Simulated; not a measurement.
## KBr (Fm-3m): from the cell to its phonons

The cell of KBr (Fm-3m) is at rest. What are its phonons? After the zone centre comes a 4×4×4 q mesh on a 8×8×8 k mesh.

Program: an electronic-structure code. Level of theory: DFT PBE, scalar-relativistic, plane waves, PAW; PAW set soft_1. Results are calculated unless marked as measured.

**1. The structure**

It takes space group Fm-3m (No. 225, cubic). Conventional cell: a = 6.706 Å, b = 6.706 Å, c = 6.706 Å, α = 90.00°, β = 90.00°, γ = 90.00°. K has 6 Br at 3.35 Å nearest. Br has 6 K at 3.35 Å nearest. Farther neighbours and most contacts between anions are not listed.

**2. Modes at Γ**

The cell comes from relaxations at this level that are not shown. The zone centre comes first: it holds the modes that light can see, as far as symmetry allows. The response to a homogeneous field gives the Born charges and the dielectric tensor.

File input.yaml:

```yaml
crystal:
  lattice:
    - [0.0, 3.3528531246, 3.3528531246]
    - [3.3528531246, 0.0, 3.3528531246]
    - [3.3528531246, 3.3528531246, 0.0]
  atoms:
    - { symbol: K, position: [0.0, 0.0, 0.0] }
    - { symbol: Br, position: [0.5, 0.5, 0.5] }
kpoints:
  mp_grid: { grid: [8, 8, 8] }
hamiltonian:
  xc: pbe
  pseudopotentials: { kind: paw, paw: { folder: soft_1 } }
scf:
  occupations: { method: fixed }
output:
  eigenvalues: true
phonons:
  method: dfpt
  dielectric: true
  rigid_motions: translations
```

Run with:

```bash
dft run input.yaml --threads 4 --pin off --max-ram 10240MiB --backend cpu --events-out ev --progress --plain --runs-dir out
```

The runs that follow: phonons on a q mesh; the same by displaced supercells. Settings of the main run: cutoff 420 eV, 8×8×8 k-mesh, 4×4×4 q-mesh, fixed occupations, PAW set soft 1.

Before running: what should come out for the highest optical mode at the zone centre and top of the zone-centre spectrum with the field?

At high temperature every mode holds k_B, so the heat capacity tends to 3R = 24.94 J/(mol K) a mole of atoms; it reaches 24.91 at 1000 K. The top quarter of the spectrum is 89 % motion of K, the lightest element. The structure is a minimum as far as tested: no mode is imaginary at the 8 irreducible wavevectors of the 4×4×4 mesh, and the softest away from the acoustic zeros lies at 31 cm⁻¹.

- volume per atom: 37.7 Å³
- gap on the k-mesh: 4.31 eV
- highest optical mode at the zone centre (no LO-TO term): 100 cm⁻¹
- top of the zone-centre spectrum with the field: 151 cm⁻¹
- lowest optical zone-centre mode: 100 cm⁻¹
- mean high-frequency dielectric constant: 2.50
- mean static dielectric constant: 5.69
- largest Born charge (third of the trace): 1.14 e
- lowest mode on the q mesh (acoustic modes at Γ apart): 30.6 cm⁻¹
- highest frequency on the path or at a solved wavevector: 151 cm⁻¹
- heat capacity at 300 K: 24.6 J/(mol atoms K)
- Debye temperature (second moment): 162 K
- imaginary modes on the 4×4×4 q mesh: none

Without the field, the optical modes at Γ form one degenerate level at 100 cm⁻¹. The highest mode in this list at Γ, 100.2 cm⁻¹, has its largest share on K (67 % of the kinetic energy). With the macroscopic field of the longitudinal modes the top of the zone-centre spectrum lies at 151 cm⁻¹, against 100 cm⁻¹ without it. Lattice motion raises the mean dielectric constant from 2.498 to 5.688. The strongest infrared line is at 100 cm⁻¹. Finite displacements and linear response differ by 0.0 cm⁻¹ in the highest zone-centre mode. These are harmonic frequencies at zero temperature: anharmonic shifts, linewidths and thermal expansion are left out.

Measured cost of the runs behind these results (PBE, KBr, k-mesh 8×8×8, cutoff 420 eV), all on 4 threads of Arm Neoverse V1, shared host:

| run | atoms | q-mesh | supercell | wall time |
| --- | --- | --- | --- | --- |
| DFPT phonons | 2 | – | – | 6.7 s |
| DFPT phonons | 2 | 4×4×4 | – | 87 s |
| finite-displacement phonons | 2 in the unit cell | – | 2×2×2 | 27 s |

[Logs are printed without paths, hosts, clocks, repeated set-up lines and the standing remarks that a program may print on its own settings, such as how far it seeks lower states.]

[Hosts, paths, dates, database ids (printed as entryN), source tags and the programs' standing remarks are cut or masked in the printed files.]
